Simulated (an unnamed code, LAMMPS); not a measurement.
**Which site? a vacancy of O in glassy 63GeO2-37Al2O3 (mol %) (112 atoms)**

At which site of glassy 63GeO2-37Al2O3 (mol %) (112 atoms) does a vacancy of O cost least, and what about the site decides it?

Program: the unnamed code. Level of theory: Kohn-Sham DFT, PBE, PAW (set soft_2), plane waves. Results are calculated unless marked as measured.

## Step 1: The starting structure

The cell holds 112 atoms: 19 Ge, 22 Al and 71 O. Cell: a = 11.360 Å, b = 11.360 Å, c = 11.360 Å, α = 90.0°, β = 90.0°, γ = 90.0°. 112 atoms (19 Ge, 22 Al, 71 O) placed at random at 3.4 g/cm³, melted at 4000 K for 10 ps at fixed volume with the Morse and Coulomb pair potential with partial charges (Pedone, Malavasi, Menziani, Cormack and Segre, J. Phys. Chem. B 110, 11780 (2006)). Quenched from 4000 K to 300 K at 20 K/ps and fixed volume, held 10 ps at zero pressure.

Limits known from the start: The quench rate of 20 K/ps is orders of magnitude faster than experiment, which tends to freeze in extra defects. The starting topology of bonds comes from the classical model, and needn't be the one that DFT or experiment would give. The Brillouin zone is sampled at Γ only, in a cell whose shortest periodic width is 11 Å.

## Step 2: Single point at the start

A single point comes first, to see the forces before anything moves.

input.yaml reads:

```yaml
crystal:
  lattice:
    - [11.36008, 0.0, 0.0]
    - [0.0, 11.36008, 0.0]
    - [0.0, 0.0, 11.36008]
  atoms:
    - { symbol: Ge, position: [0.0668, 0.18658, 0.19061] }
    - { symbol: Ge, position: [0.09323, 0.7839, 0.04054] }
    - { symbol: Ge, position: [0.64836, 0.14327, 0.68842] }
    - { symbol: Ge, position: [0.50941, 0.54449, 0.09491] }
    - { symbol: Ge, position: [0.22884, 0.52687, 0.01369] }
    - { symbol: Ge, position: [0.12633, 0.46889, 0.3038] }
    - { symbol: Ge, position: [0.50979, 0.64179, 0.4777] }
    - { symbol: Ge, position: [0.65829, 0.70799, 0.23302] }
    - { symbol: Ge, position: [0.3449, 0.18028, 0.84277] }
    - { symbol: Ge, position: [0.69174, 0.92903, 0.48359] }
    - { symbol: Ge, position: [0.45515, 0.73535, 0.7582] }
    - { symbol: Ge, position: [0.94556, 0.9739, 0.37126] }
    - { symbol: Ge, position: [0.61554, 0.24086, 0.23647] }
    - { symbol: Ge, position: [0.16506, 0.80132, 0.69629] }
    - { symbol: Ge, position: [0.43001, 0.41118, 0.35288] }
    - { symbol: Ge, position: [0.61876, 0.93969, 0.89758] }
    - { symbol: Ge, position: [0.86128, 0.12855, 0.98447] }
    - { symbol: Ge, position: [0.2649, 0.98314, 0.18529] }
    - { symbol: Ge, position: [0.93508, 0.48376, 0.5164] }
    - { symbol: Al, position: [0.74006, 0.38925, 0.99513] }
    - { symbol: Al, position: [0.47636, 0.08721, 0.05955] }
    - { symbol: Al, position: [0.08148, 0.29022, 0.76003] }
    - { symbol: Al, position: [0.09265, 0.06414, 0.61752] }
    - { symbol: Al, position: [0.84172, 0.35635, 0.75739] }
    - { symbol: Al, position: [0.36624, 0.14576, 0.56681] }
    - { symbol: Al, position: [0.49694, 0.02132, 0.33542] }
    - { symbol: Al, position: [0.88016, 0.58985, 0.08867] }
    - { symbol: Al, position: [0.81386, 0.74001, 0.85258] }
    - { symbol: Al, position: [0.20204, 0.94102, 0.46498] }
    - { symbol: Al, position: [0.00592, 0.69361, 0.29352] }
    - { symbol: Al, position: [0.84762, 0.72358, 0.62197] }
    - { symbol: Al, position: [0.65735, 0.54145, 0.7841] }
    - { symbol: Al, position: [0.20928, 0.41117, 0.54182] }
    - { symbol: Al, position: [0.43007, 0.45806, 0.85494] }
    - { symbol: Al, position: [0.97093, 0.9385, 0.81713] }
    - { symbol: Al, position: [0.00258, 0.35789, 0.99786] }
    - { symbol: Al, position: [0.2354, 0.67946, 0.45836] }
    - { symbol: Al, position: [0.19085, 0.55546, 0.71754] }
    - { symbol: Al, position: [0.82404, 0.44752, 0.27085] }
    - { symbol: Al, position: [0.70977, 0.98561, 0.16679] }
    - { symbol: Al, position: [0.4842, 0.37565, 0.6113] }
    - { symbol: O, position: [0.89925, 0.82394, 0.73646] }
    - { symbol: O, position: [0.57088, 0.90881, 0.39454] }
    - { symbol: O, position: [0.75073, 0.80433, 0.53956] }
    - { symbol: O, position: [0.91583, 0.05629, 0.86167] }
    - { symbol: O, position: [0.60205, 0.98839, 0.04165] }
    - { symbol: O, position: [0.93218, 0.63575, 0.53259] }
    - { symbol: O, position: [0.97348, 0.52171, 0.26899] }
    - { symbol: O, position: [0.10272, 0.6686, 0.7297] }
    - { symbol: O, position: [0.50431, 0.68746, 0.61667] }
    - { symbol: O, position: [0.84321, 0.64444, 0.96126] }
    - { symbol: O, position: [0.55985, 0.68225, 0.12656] }
    - { symbol: O, position: [0.33254, 0.3111, 0.57025] }
    - { symbol: O, position: [0.24401, 0.57292, 0.57214] }
    - { symbol: O, position: [0.61978, 0.46374, 0.03669] }
    - { symbol: O, position: [0.6287, 0.06875, 0.82396] }
    - { symbol: O, position: [0.98883, 0.08683, 0.2805] }
    - { symbol: O, position: [0.88744, 0.4358, 0.06379] }
    - { symbol: O, position: [0.30697, 0.52514, 0.80735] }
    - { symbol: O, position: [0.9613, 0.32777, 0.84952] }
    - { symbol: O, position: [0.13608, 0.65154, 0.36056] }
    - { symbol: O, position: [0.30706, 0.77491, 0.74469] }
    - { symbol: O, position: [0.76614, 0.24098, 0.9845] }
    - { symbol: O, position: [0.37183, 0.08882, 0.96028] }
    - { symbol: O, position: [0.38524, 0.11322, 0.71392] }
    - { symbol: O, position: [0.38163, 0.6928, 0.41965] }
    - { symbol: O, position: [0.48337, 0.47727, 0.4851] }
    - { symbol: O, position: [0.73395, 0.33268, 0.22722] }
    - { symbol: O, position: [0.04005, 0.99679, 0.4886] }
    - { symbol: O, position: [0.80607, 0.99733, 0.41396] }
    - { symbol: O, position: [0.98647, 0.20824, 0.05896] }
    - { symbol: O, position: [0.83082, 0.44394, 0.41547] }
    - { symbol: O, position: [0.76929, 0.59849, 0.20165] }
    - { symbol: O, position: [0.4306, 0.09128, 0.4408] }
    - { symbol: O, position: [0.13758, 0.41834, 0.69009] }
    - { symbol: O, position: [0.71032, 0.84632, 0.22126] }
    - { symbol: O, position: [0.41778, 0.30923, 0.85561] }
    - { symbol: O, position: [0.76898, 0.22948, 0.71124] }
    [... 28 atom lines left out ...]
    - { symbol: O, position: [0.20316, 0.22229, 0.83057] }
    - { symbol: O, position: [0.61337, 0.66179, 0.37205] }
    - { symbol: O, position: [0.52879, 0.63111, 0.84581] }
    - { symbol: O, position: [0.82701, 0.041, 0.10062] }
    - { symbol: O, position: [0.10214, 0.94738, 0.72173] }
    - { symbol: O, position: [0.97036, 0.83323, 0.32789] }
kpoints:
  mp_grid: { grid: [1, 1, 1] }
hamiltonian:
  xc: pbe
scf:
  occupations: { method: fixed }
output:
  forces: true
```

Started as:

```sh
$ dft run input.yaml --threads 4 --pin off --max-ram 8192MiB --backend cpu --events-out ev --progress --plain --runs-dir out
```

Numbers of over 12 decimals in the logs are rounded to 6 here.

Output:

```text
[...]
Pseudopotentials: kind: paw
Pseudopotential: Ge, paw, valence charge 14, recommended cutoff 420 eV (normal), Ge.paw
Pseudopotential: Al, paw, valence charge 3, recommended cutoff 420 eV (normal), Al.paw
Pseudopotential: O, paw, valence charge 6, recommended cutoff 420 eV (normal), O.paw
[... 5 lines on functional and potentials left out ...]
Crystal: 112 atoms, lattice volume = 1466.034 Å³
Basis set: ecut = 420 eV, 28545 PW (Γ), exchange–correlation on 160×160×160 points (8 copies of the dense FFT grid, shifted against one another)
Bands: 491, of which v1, the nominal top of the filled ones, is band 379 counted from 1 (378 counted from 0)
Symmetry: 1 space group operations
Space group: P1 (ITA 1), of the structure as read, at distance tolerance 1.1e-4 Å
k-points: 1
[... 7 lines on functional and potentials left out ...]
Initial density: superposition of atomic densities (neutral atoms: chi_scale 0, normalization atom), corrected by the library's trained network
Initial wavefunctions: pseudopotential atomic-orbital guess
[...]
SCF iter   1: F=—  HF=-133768.796670 eV  |F-HF|=—  |Δ(HF+E_count)|=         —  Δρ=2.67e-3  dr2=1.55e-1  ethr=1.77e-3  ⟨swp⟩=5.0  Hψ=1491  notcnv=0  defer=109
preconditioner: auto → Resta (q_TF=auto, 2.444 Å⁻¹)  ε∞=2.9  [insulator: Δε(μ)=1.894 eV  Ē_g=19.436 eV  n_scr=364 (ndim 8)  ℏωp=26.7 eV  f_vac=0.157  ε∞_Penn≈2.9]
[...]
SCF iter   8: F=—  HF=-133768.780629 eV  |F-HF|=—  |Δ(HF+E_count)|=   1.35e-6  Δρ=6.39e-6  dr2=5.26e-7  ethr=3.52e-10  ⟨swp⟩=2.0  Hψ=759  notcnv=0  defer=107
SCF iter   9: F=-133768.780629 eV  HF=-133768.780629 eV  |F-HF|=1.25e-8  |Δ(HF+E_count)|=   2.93e-7  Δρ=2.10e-6  dr2=6.01e-8  ethr=1.32e-11  ⟨swp⟩=2.0  Hψ=1542  notcnv=0
SCF 1 converged in 9 iterations: F = -133768.780629 eV  dr2 = 6.01e-8
[...]
SCF converged after 9 iterations
Free energy (F): -133768.780629 eV
Harris-Foulkes:  -133768.780629 eV  (|F-HF|=1.25e-8)
Internal energy: -133768.780629 eV  (E = F + TS)
E sigma→0 (E₀):  -133768.780629 eV
Fermi energy:    4.889756 eV
--- Per-component energies (eV) ---
[...]
Σ components = -133768.780629   (vs F -133768.780629, Δ=0.00e0)
--- Forces (eV/Å), atoms counted from 1 ---
  atom   1  Ge    -1.91899686    -1.93744422     1.72981070
  atom   2  Ge    -1.17999861    -1.27971571    -1.08260816
  atom   3  Ge     0.31713671    -0.49086275    -0.36812511
  atom   4  Ge    -0.70795809    -0.90266451     1.38650819
[...]
atom 112  O     -0.06461975    -0.60461026    -0.12479718
  max |Σ_I F_I| component: 2.62e-4 eV/Å
```

The job ended after 19 s (4 threads of Arm Neoverse V2, shared host; peak memory 2 GiB; 72 s of CPU time).

The r.m.s. force at the start is 1.2 eV/Å.

## Step 3: Relaxation

With the cell held, the atoms are moved downhill towards a nearby minimum.

input.yaml reads:

```yaml
crystal:
  lattice:
    - [11.36008, 0.0, 0.0]
    - [0.0, 11.36008, 0.0]
    - [0.0, 0.0, 11.36008]
  atoms:
    [... the 112 atom lines of step 2 ...]
kpoints:
  mp_grid: { grid: [1, 1, 1] }
hamiltonian:
  xc: pbe
scf:
  occupations: { method: fixed }
output:
  forces: true
relax:
  f_tol: 0.05
  max_steps: 120
```

Output:

```text
[...]
Crystal: 112 atoms, lattice volume = 1466.034 Å³
Basis set: ecut = 420 eV, 28545 PW (Γ), exchange–correlation on 160×160×160 points (8 copies of the dense FFT grid, shifted against one another)
Bands: 491, of which v1, the nominal top of the filled ones, is band 379 counted from 1 (378 counted from 0)
Symmetry: 1 space group operations
[...]
k-points: 1
[...]
SCF iter   1: F=—  HF=-133768.796671 eV  |F-HF|=—  |Δ(HF+E_count)|=         —  Δρ=2.67e-3  dr2=1.55e-1  ethr=1.77e-3  ⟨swp⟩=5.0  Hψ=1491  notcnv=0  defer=109
[...]
SCF iter   6: F=-133768.780623 eV  HF=-133768.780620 eV  |F-HF|=3.49e-6  |Δ(HF+E_count)|=   2.56e-5  Δρ=3.30e-5  dr2=1.54e-5  ethr=8.25e-9  ⟨swp⟩=2.0  Hψ=1627  notcnv=0
SCF 1 converged in 6 iterations: F = -133768.780623 eV  dr2 = 1.54e-5
[...]
relax step   1: F+E_penalty+E_count = -133768.78062332 eV  Δ(F+E_penalty+E_count) = +0.000e0 eV  max|allowed force component| = 5.117e0 eV/Å  Δτ_max = 0.0000 Å  (6 SCF iters, dr2 threshold 6.25e-5 eV, accepted)
[...]
relax step   2: F+E_penalty+E_count = -133774.53618189 eV  Δ(F+E_penalty+E_count) = -5.756e0 eV  max|allowed force component| = 2.886e0 eV/Å  Δτ_max = 0.1717 Å  (7 SCF iters, dr2 threshold 1.00e-4 eV, accepted)
[...]
relax step   3: F+E_penalty+E_count = -133778.27091539 eV  Δ(F+E_penalty+E_count) = -3.735e0 eV  max|allowed force component| = 5.414e-1 eV/Å  Δτ_max = 0.1970 Å  (7 SCF iters, dr2 threshold 1.00e-4 eV, accepted)
relax step   4: F+E_penalty+E_count = -133779.16740634 eV  Δ(F+E_penalty+E_count) = -8.965e-1 eV  max|allowed force component| = 4.488e-1 eV/Å  Δτ_max = 0.2000 Å  (7 SCF iters, dr2 threshold 1.83e-5 eV, accepted)
relax step   5: F+E_penalty+E_count = -133779.69045797 eV  Δ(F+E_penalty+E_count) = -5.231e-1 eV  max|allowed force component| = 2.714e-1 eV/Å  Δτ_max = 0.2000 Å  (8 SCF iters, dr2 threshold 1.26e-5 eV, accepted)
relax step   6: F+E_penalty+E_count = -133779.94061608 eV  Δ(F+E_penalty+E_count) = -2.502e-1 eV  max|allowed force component| = 2.452e-1 eV/Å  Δτ_max = 0.2000 Å  (7 SCF iters, dr2 threshold 2.69e-5 eV, accepted)
relax step   7: F+E_penalty+E_count = -133780.10525053 eV  Δ(F+E_penalty+E_count) = -1.646e-1 eV  max|allowed force component| = 2.514e-1 eV/Å  Δτ_max = 0.1964 Å  (7 SCF iters, dr2 threshold 2.20e-5 eV, accepted)
relax step   8: F+E_penalty+E_count = -133780.35156671 eV  Δ(F+E_penalty+E_count) = -2.463e-1 eV  max|allowed force component| = 4.542e-1 eV/Å  Δτ_max = 0.2000 Å  (7 SCF iters, dr2 threshold 5.16e-5 eV, accepted)
relax step   9: F+E_penalty+E_count = -133780.52659817 eV  Δ(F+E_penalty+E_count) = -1.750e-1 eV  max|allowed force component| = 9.588e-1 eV/Å  Δτ_max = 0.1924 Å  (7 SCF iters, dr2 threshold 1.00e-4 eV, accepted)
relax step  10: F+E_penalty+E_count = -133780.78930264 eV  Δ(F+E_penalty+E_count) = -2.627e-1 eV  max|allowed force component| = 2.870e-1 eV/Å  Δτ_max = 0.2000 Å  (6 SCF iters, dr2 threshold 1.00e-4 eV, accepted)
relax step  11: F+E_penalty+E_count = -133780.82459313 eV  Δ(F+E_penalty+E_count) = -3.529e-2 eV  max|allowed force component| = 7.419e-1 eV/Å  Δτ_max = 0.1939 Å  (8 SCF iters, dr2 threshold 7.38e-6 eV, accepted)
relax step  12: F+E_penalty+E_count = -133780.93425939 eV  Δ(F+E_penalty+E_count) = -1.097e-1 eV  max|allowed force component| = 3.485e-1 eV/Å  Δτ_max = 0.2000 Å  (6 SCF iters, dr2 threshold 4.93e-5 eV, accepted)
relax step  13: F+E_penalty+E_count = -133780.97304475 eV  Δ(F+E_penalty+E_count) = -3.879e-2 eV  max|allowed force component| = 2.368e-1 eV/Å  Δτ_max = 0.2000 Å  (7 SCF iters, dr2 threshold 2.68e-5 eV, accepted)
relax step  14: F+E_penalty+E_count = -133781.01246086 eV  Δ(F+E_penalty+E_count) = -3.942e-2 eV  max|allowed force component| = 2.493e-1 eV/Å  Δτ_max = 0.0768 Å  (6 SCF iters, dr2 threshold 1.24e-5 eV, accepted)
relax step  15: F+E_penalty+E_count = -133781.08265281 eV  Δ(F+E_penalty+E_count) = -7.019e-2 eV  max|allowed force component| = 4.779e-1 eV/Å  Δτ_max = 0.1962 Å  (7 SCF iters, dr2 threshold 2.87e-5 eV, accepted)
relax step  16: F+E_penalty+E_count = -133781.17301661 eV  Δ(F+E_penalty+E_count) = -9.036e-2 eV  max|allowed force component| = 4.368e-1 eV/Å  Δτ_max = 0.0726 Å  (6 SCF iters, dr2 threshold 1.00e-4 eV, accepted)
relax step  17: F+E_penalty+E_count = -133781.34876565 eV  Δ(F+E_penalty+E_count) = -1.757e-1 eV  max|allowed force component| = 2.593e-1 eV/Å  Δτ_max = 0.2000 Å  (6 SCF iters, dr2 threshold 1.00e-4 eV, accepted)
relax step  18: F+E_penalty+E_count = -133781.45830977 eV  Δ(F+E_penalty+E_count) = -1.095e-1 eV  max|allowed force component| = 1.165e-1 eV/Å  Δτ_max = 0.2000 Å  (7 SCF iters, dr2 threshold 2.37e-5 eV, accepted)
relax step  19: F+E_penalty+E_count = -133781.49590400 eV  Δ(F+E_penalty+E_count) = -3.759e-2 eV  max|allowed force component| = 3.343e-1 eV/Å  Δτ_max = 0.1933 Å  (8 SCF iters, dr2 threshold 2.74e-6 eV, accepted)
relax step  20: F+E_penalty+E_count = -133781.54196605 eV  Δ(F+E_penalty+E_count) = -4.606e-2 eV  max|allowed force component| = 3.174e-1 eV/Å  Δτ_max = 0.2000 Å  (7 SCF iters, dr2 threshold 2.26e-5 eV, accepted)
relax step  21: F+E_penalty+E_count = -133781.53787207 eV  Δ(F+E_penalty+E_count) = +4.094e-3 eV  max|allowed force component| = 1.735e-1 eV/Å  Δτ_max = 0.2000 Å  (7 SCF iters, dr2 threshold 9.08e-5 eV, rejected (line search))
relax step  22: F+E_penalty+E_count = -133781.55814940 eV  Δ(F+E_penalty+E_count) = -1.618e-2 eV  max|allowed force component| = 1.551e-1 eV/Å  Δτ_max = 0.0981 Å  (9 SCF iters, accepted)
relax step  23: F+E_penalty+E_count = -133781.56773990 eV  Δ(F+E_penalty+E_count) = -9.591e-3 eV  max|allowed force component| = 3.844e-2 eV/Å  Δτ_max = 0.0689 Å  (6 SCF iters, dr2 threshold 5.75e-6 eV, accepted)
[...]
relax step  24: F+E_penalty+E_count = -133781.56774071 eV  Δ(F+E_penalty+E_count) = -8.051e-7 eV  max|allowed force component| = 3.928e-2 eV/Å  Δτ_max = 0.0000 Å  (4 SCF iters, accepted)
SCF converged after 4 iterations
Free energy (F): -133781.567741 eV
[...]
Internal energy: -133781.567741 eV  (E = F + TS)
E sigma→0 (E₀):  -133781.567741 eV
Fermi energy:    4.202782 eV
[...]
--- Forces (eV/Å), atoms counted from 1 ---
  atom   1  Ge     0.00531088    -0.03082398    -0.01010673
  atom   2  Ge    -0.01056059    -0.00081620     0.02428991
  atom   3  Ge     0.00564829     0.01057871     0.00186281
  atom   4  Ge     0.00377001    -0.00357370    -0.00520364
  atom   5  Ge     0.01040251    -0.00628889    -0.00364127
  atom   6  Ge     0.02418066    -0.02401150     0.00679646
  atom   7  Ge     0.01365008     0.00396918     0.00087636
  atom   8  Ge     0.01023692     0.00645868     0.00017929
  atom   9  Ge    -0.00262867     0.00233325    -0.01090493
  atom  10  Ge     0.03236570    -0.00011804     0.02376599
  atom  11  Ge     0.02204077     0.00488685     0.00713727
  atom  12  Ge     0.02128850     0.02182919     0.00843550
  atom  13  Ge    -0.01533930    -0.00849067     0.01874503
  atom  14  Ge     0.00511862    -0.02321811    -0.03928248
[...]
atom 111  O     -0.00250307     0.00082452     0.01153943
  atom 112  O     -0.00085189     0.00820812     0.00927183
  max |Σ_I F_I| component: 1.73e-4 eV/Å
--- Relaxed structure (24 steps of the walk, 23 accepted, 0 SCFs on fresh bases) ---
  F+E_penalty+E_count = -133781.56774071 eV   max|allowed force component| = 3.928e-2 eV/Å
  atoms:
    - { symbol: Ge, position: [0.070044, 0.192393, 0.205034] }
    - { symbol: Ge, position: [0.087229, 0.786646, 0.039602] }
    - { symbol: Ge, position: [0.652145, 0.135718, 0.677102] }
    - { symbol: Ge, position: [0.493494, 0.518120, 0.109566] }
[...]
- { symbol: O, position: [0.978313, 0.832303, 0.329974] }
```

Wall time 5.7 min (4 threads); peak memory 2 GiB.

The relaxation converged after 24 steps, 12.8 eV below its start, with a largest force component of 0.039 eV/Å.

(Continued in part 2 of 3.)

[Logs are printed without paths, hosts, clocks, repeated set-up lines and the standing remarks that a program may print on its own settings, such as how far it seeks lower states.]

[Hosts, paths, dates, database ids (printed as entryN), source tags and the programs' standing remarks are cut or masked in the printed files.]
